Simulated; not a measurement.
# H_i (bond centre, by N) in GaN (P6_3mc), charge 0, part 2 of 2

Aim: the structure, spin and electronic states of H_i (bond centre, by N) in GaN (P6_3mc) with charge 0. The model is a cell of 72 host atoms with 1 H put in.

Plane-wave PAW DFT, r2SCAN; relaxation and single points of a defect supercell.

So far: Starting point; Geometry, r2SCAN.

**3. Single point on the relaxed structure**

Level of this step: plane-wave PAW DFT, r2SCAN; single point of a neutral defect supercell on the structure relaxed with r2SCAN; PAW set soft_1.

Defect states can disperse in a cell of this size, so the energy is taken again at a 2×2×2 shifted mesh, on the relaxed structure. This run also reports how far each state near the gap is spread, and the spin density at the nuclei.

The sampling is now a 2×2×2 shifted mesh.

q0_M1.point/input.yaml reads:

```yaml
crystal:
  checkpoint: "../q0_M1.relax.run"
  host: checkpoint
basis:
  ecutwfc: 500
  xc_grid: 2
hamiltonian:
  xc: r2scan
  pseudopotentials: { kind: paw, paw: { folder: soft_1 } }
kpoints:
  mp_grid: { grid: [2, 2, 2], shift: [0.5, 0.5, 0.5] }
magnetization:
  spin_polarized: true
  initial_magnetization: 1
  spin_locking: { lock_magnetization: hard }
scf:
  occupations: { method: fermi_dirac, width: 0.01 }
  max_iter: 100
output:
  forces: true
  eigenvalues: true
  charged_corrections:
    epsilon: [5.83, 5.83, 6.02]
    static_epsilon: [10.1, 10.1, 11.19]
    defect_position: [0.5, 0.333333, 0.46875]
  eigenstates: { localisation: true }
  populations: true
  efg: {}
checkpoint:
  read: "../q0_M1.relax.run"
  write: "../q0_M1.point.run"
  compress: false
  write_wavefunctions: false
  write_every: 100000
```

Run with:

```
$ dft run input.yaml --threads 4 --pin off --max-ram 15073MiB --backend cpu --events-out ev --progress --plain --runs-dir out
```

Numbers of over 12 decimals in the logs are rounded to 6 here.

Log:

```text
[...]
crystal.checkpoint: the structure is that of <dir>, a `relax` run, at its step 10: its result, under r2scan at a charge of 0 e; 73 atoms read, 0 with a starting moment; crystal.structure_sha256 for this input is
[...]
Crystal: 73 atoms, lattice volume = 818.845 Å³
Basis set: ecut = 500 eV, 20899 PW (Γ), exchange–correlation on 144×144×160 points (8 copies of the dense FFT grid, shifted against one another)
Bands: 398, of which v1, the nominal top of the filled ones, is band 325 counted from 1 (324 counted from 0)
Symmetry: 1 space group operations
[...]
k-points: 4 of 8 (time reversal used)
[...]
Stability of the state it starts from, as read at its close in the collinear treatment: not read, because the mixer in use, unlike msr1, does not test its closes by its own steps (another_mixer); its run was given moments
Starting moments: Σ|m| = 1 μB on 73 of 73 sites; this step starts from the density that it was given
[...]
SCF iter  11: F=-150362.851840 eV  HF=-150362.851840 eV  |F-HF|=3.38e-9  |Δ(HF+E_count)|=   1.94e-8  Δρ=7.35e-7 (↑6.76e-7 ↓7.35e-7)  dr2=7.16e-9  dr2_τ=8.39e-11  dr2_m=4.88e-10  M=1.000 μB ∫|m|=1.130 μB  ethr=9.18e-12  ⟨swp⟩=3.0  Hψ=8269  notcnv=0
SCF 1 converged in 11 iterations: F = -150362.851840 eV  dr2 = 7.16e-9
[...]
this state was not tested for a lower state beside it, because the mixer in use, unlike msr1, does not test its closes by its own steps (another_mixer; see scf.mixing.algorithm and scf.lower_state_search)
SCF converged after 11 iterations
Magnetization: 1.0000 μB (325.0000 up, 324.0000 down)
Absolute magnetization: 1.1279 μB (∫|ρ↑−ρ↓|, with the PAW one-centre terms)
[...]
Per-site moments (μB) at R_I (Å): [(-0.000181601, 0.803508), (-0.000347056, 0.799400), (0.054731, 0.791499), [... 70 left out ...]
Free energy (F): -150362.851840 eV
[...]
Internal energy: -150362.851840 eV  (E = F + TS)
E sigma→0 (E₀):  -150362.851840 eV
Fermi energy:    12.393449 (↑ 12.506822, ↓ 10.993359) eV
[...]
--- Forces (eV/Å), atoms counted from 1 ---
  atom   1  Ga    -0.02005592    -0.00852997    -0.01813530
  atom   2  Ga    -0.01513788    -0.00425236     0.01289551
  atom   3  N      0.11509447     0.06604502     0.03503713
  [... 22 atoms left out ...]
  atom  26  Ga    -0.02971936    -0.13682285     0.01899032
  atom  27  N     -0.03076572     0.07357099     0.01193371
  [... 4 atoms left out ...]
  atom  32  N      0.02288144     0.05704682    -0.07875974
  atom  33  Ga    -0.00410984     0.00703004    -0.04862820
  atom  34  Ga    -0.02820377     0.01715058     0.01690061
  atom  35  N      0.02538585    -0.18008061     0.09316268
  [... 1 atom left out ...]
  atom  37  Ga    -0.01295975     0.03518553     0.04099751
  [... 20 atoms left out ...]
  atom  58  Ga     0.04245360     0.07591537    -0.00173421
  [... 14 atoms left out ...]
  atom  73  H     -0.03444027     0.11051600    -0.07665955
  max |Σ_I F_I| component: 4.65e-3 eV/Å
--- PAW observables at the nuclei: V_zz in 10²¹ V/m², potentials from the cell's mean, atoms counted from 1 ---
  [... 4 lines on atoms farther from the defect left out ...]
  atom   3  N  V_zz =    +1.201661   η = 0.9718   by run symmetry: allowed
            electrostatic potential = -518.012442 V   contact ρ = 1412.603589 e/Å³   contact ρ_s (e/Å³): all electrons +0.654890, valence +0.707084
  [... 44 lines on atoms farther from the defect left out ...]
  atom  26  Ga V_zz =    +5.252228   η = 0.1710   by run symmetry: allowed
[...]
atom  27  N  V_zz =    +1.197432   η = 0.9704   by run symmetry: allowed
[...]
atom  32  N  V_zz =    -0.727563   η = 0.9846   by run symmetry: allowed
[...]
atom  33  Ga V_zz =    +4.009091   η = 0.2665   by run symmetry: allowed
[...]
atom  34  Ga V_zz =    -3.511658   η = 0.3955   by run symmetry: allowed
[...]
atom  35  N  V_zz =    +1.120684   η = 0.2996   by run symmetry: allowed
[...]
atom  37  Ga V_zz =    +1.312924   η = 0.9999   by run symmetry: allowed
[...]
atom  58  Ga V_zz =    -3.516912   η = 0.4494   by run symmetry: allowed
[...]
atom  73  H  V_zz =    +2.877623   η = 0.0085   by run symmetry: allowed
[...]
--- Band table (eV; the first three rows and the last of 8) ---
[...]
[... further k-points left out ...]
--- Löwdin populations: 73 sites ---
  site symbol       q [e]    m [muB]
     0     Ga     12.1437    -0.0006
     1     Ga     12.1439    -0.0004
     2      N      5.8118     0.0608
  [... 22 atoms left out ...]
    25     Ga     12.3963     0.3873
    26      N      5.8122     0.0632
  [... 4 atoms left out ...]
    31      N      5.8142     0.0773
    32     Ga     12.1365    -0.0004
    33     Ga     12.1430     0.0014
    34      N      5.7839     0.2242
  [... 1 atom left out ...]
    36     Ga     12.1502    -0.0010
  [... 20 atoms left out ...]
    57     Ga     12.1430     0.0023
  [... 14 atoms left out ...]
    72      H      0.8148     0.0245
  spilling = 0.001753 (of n_electrons = 649.000000)
```

Elapsed: 7.1 min, on 4 threads of Arm Neoverse V2, shared host; peak memory 8 GiB; 27 min of CPU time.

Reading the cycles: dr2 is the Hartree energy of the density residual (eV), the measure of convergence; HF is the Harris–Foulkes estimate of the energy, which meets the free energy F at convergence.

Under r2SCAN at a 2×2×2 shifted mesh the largest force component on this structure is 0.18 eV/Å, so it isn't at rest in these settings.

From eigenstates.tsv, first k-point; energies on the run's zero. The participation number counts the atoms that a state is spread over, of 73; bands count from 0.

```tsv
spin	band	energy (eV)	occupation	participation	largest share on	share
down	318	8.833	1.00	46.5	N44	0.03
down	319	8.852	1.00	42.3	N67	0.06
down	320	8.904	1.00	42.4	N47	0.04
down	321	8.928	1.00	46.2	N60	0.04
down	322	9.135	1.00	47.7	N20	0.03
down	323	9.185	1.00	48.3	N43	0.04
down	324	13.184	0.00	31.5	H73	0.09
down	325	13.618	0.00	24.4	Ga26	0.11
down	326	14.108	0.00	62.2	N48	0.03
down	327	14.170	0.00	60.8	Ga26	0.04
down	328	14.338	0.00	64.8	Ga5	0.03
up	319	8.831	1.00	44.3	N36	0.05
up	320	8.893	1.00	42.4	N47	0.04
up	321	8.906	1.00	46.9	N60	0.04
up	322	9.121	1.00	47.1	N20	0.03
up	323	9.167	1.00	47.9	N43	0.03
up	324	12.157	1.00	7.7	H73	0.22
up	325	13.397	0.00	69.4	Ga26	0.02
up	326	14.077	0.00	61.3	Ga26	0.03
up	327	14.136	0.00	63.3	Ga26	0.03
up	328	14.310	0.00	63.9	Ga26	0.03
up	329	14.465	0.00	64.3	N59	0.03
```

Under r2SCAN at the first k-point of a 2×2×2 shifted mesh, the highest filled state is spin up, spread over 8 of 73 atoms, and the lowest empty one, 1.03 eV above it, is spin down, spread over 31 of 73 atoms.

Löwdin populations of the atoms near the centre, and their excess over far atoms of the same element, which can also hold differences between inequivalent host sites (the log counts sites from 0):

```tsv
atom	distance from the centre (Å)	electrons	excess
H73	0.45	0.815	-
Ga26	1.28	12.396	0.247
N35	1.51	5.784	-0.036
N27	2.52	5.812	-0.008
N3	2.52	5.812	-0.009
Ga58	2.54	12.143	-0.006
Ga34	2.54	12.143	-0.006
Ga33	2.61	12.136	-0.013
```

The largest moments in the atoms' spheres: N35 0.08, N32 0.07, N27 0.06, N3 0.05, Ga26 0.05, N43 0.01 μB.

Isotropic hyperfine couplings from the contact spin densities (Fermi contact term with core polarisation, no dipolar part), the largest:

```tsv
atom	isotope	distance from the centre (Å)	contact spin density (e/Å³)	A (MHz)
Ga26	69Ga	1.28	12.8	2032.9
Ga42	69Ga	4.05	0.465	74.1
N35	14N	1.51	1.54	73.6
Ga18	69Ga	4.05	0.429	68.3
N32	14N	2.62	0.908	43.5
H73	1H	0.45	-0.0647	-42.9
N27	14N	2.52	0.688	32.9
N3	14N	2.52	0.655	31.4
Ga5	69Ga	3.88	0.185	29.5
Ga29	69Ga	3.88	0.174	27.8
```

From the caveats of place-levels on the r2SCAN run of this state at a 2×2×2 shifted mesh, each cut to its opening words:

- charge 0 (1 μB): flagged: stability check not made

**4. What came out**

- charge: 0
- total moment: 1.00 μB, locked in the input
- energy gained in the first finished relaxation of this state as set up: 8.68 eV, from the start as set up
- largest displacement from the places given at the start: 0.54 Å
- neighbours of H73: N 1.06, Ga 1.73, Ga 2.26, Ga 2.29, Ga 2.31, N 2.82, N 2.84 Å
- highest filled state at the first k-point: spin up, spread over 8 of 73 atoms
- lowest empty state at the first k-point: 1.03 eV above it, spin down, spread over 31 of 73 atoms

At charge 0 the cell relaxes by 8.68 eV from its start (a figure that depends in part on that start) in its first finished relaxation; after the last one (r2SCAN) atoms stand up to 0.54 Å from the places given at the start; at the first k-point the highest filled state is spread over 8 of 73 atoms and the lowest empty one lies 1.03 eV above it. place-levels (r2SCAN) holds charge 0 at 1 μB, and puts (+1/0) at 3.03 eV (no change of the lowest state) and (0/−1) at 2.90 eV (with band filling) (no change of the lowest state) above the valence top, with a gap of 2.35 eV. The energy fell by 8.675 eV from the randomly displaced start; against the sites as typed, N35 ends farthest off, by 0.54 Å, once the mean shift is taken out. What this leaves open: r2SCAN makes the gap too small and tends to spread out bound carriers; force components of up to 0.18 eV/Å remain in a run at the final settings.

[Logs are printed without paths, hosts, clocks, repeated set-up lines and the standing remarks that a program may print on its own settings, such as how far it seeks lower states.]

[Hosts, paths, dates, database ids (printed as entryN), source tags and the programs' standing remarks are cut or masked in the printed files.]

[A defect's name tells the site on which it was built; relaxed atoms can leave that site.]

[For some hosts the program warned that the k-mesh of the response run may be too coarse for force constants and the static dielectric constant; such warnings are not shown here.]
